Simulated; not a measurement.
## SnTe (F-43m): relaxing the cell for a phonon run

Symmetry: F-43m, No. 216, cubic system. The conventional cell has a = 7.083 Å, b = 7.083 Å, c = 7.083 Å, α = 90.00°, β = 90.00°, γ = 90.00°. Nearest to Sn lie 4 Te at 3.07 Å. Nearest to Te lie 4 Sn at 3.07 Å. Farther neighbours and most contacts between anions are not listed.

| Quantity | Value |
| --- | --- |
| method | DFT PBEsol, scalar-relativistic, plane waves, PAW; PAW set soft_1 |
| program | unnamed code |
| settings of one run | cutoff 420 eV, 12×12×12 k-mesh, Methfessel-Paxton occupations, smearing width 0.2 eV, PAW set soft 1 |
| cost | 4 runs, 23 s in all on 4 threads of Intel Xeon 6975P-C (Granite Rapids), shared host (the runs of this entry) |
| notes | Spin-orbit coupling is left out, which can matter for the heavy elements here. The PAW files were made for PBE and serve the other functionals too. |
| space group after relaxation (within 0.01 Å) | F-43m |
| lattice constant a | 7.083 Å |
| lattice constant b | 7.083 Å |
| lattice constant c | 7.083 Å |
| volume per atom | 44.4 Å³ |

The forces vanish by symmetry and the pressure is 0.006 GPa, within the tolerances set. The cell now holds 44.43 Å³/atom. The relaxation keeps the symmetry of its start, so it says nothing on stability against lower symmetry.

[Hosts, paths, dates, database ids (printed as entryN), source tags and the programs' standing remarks are cut or masked in the printed files.]
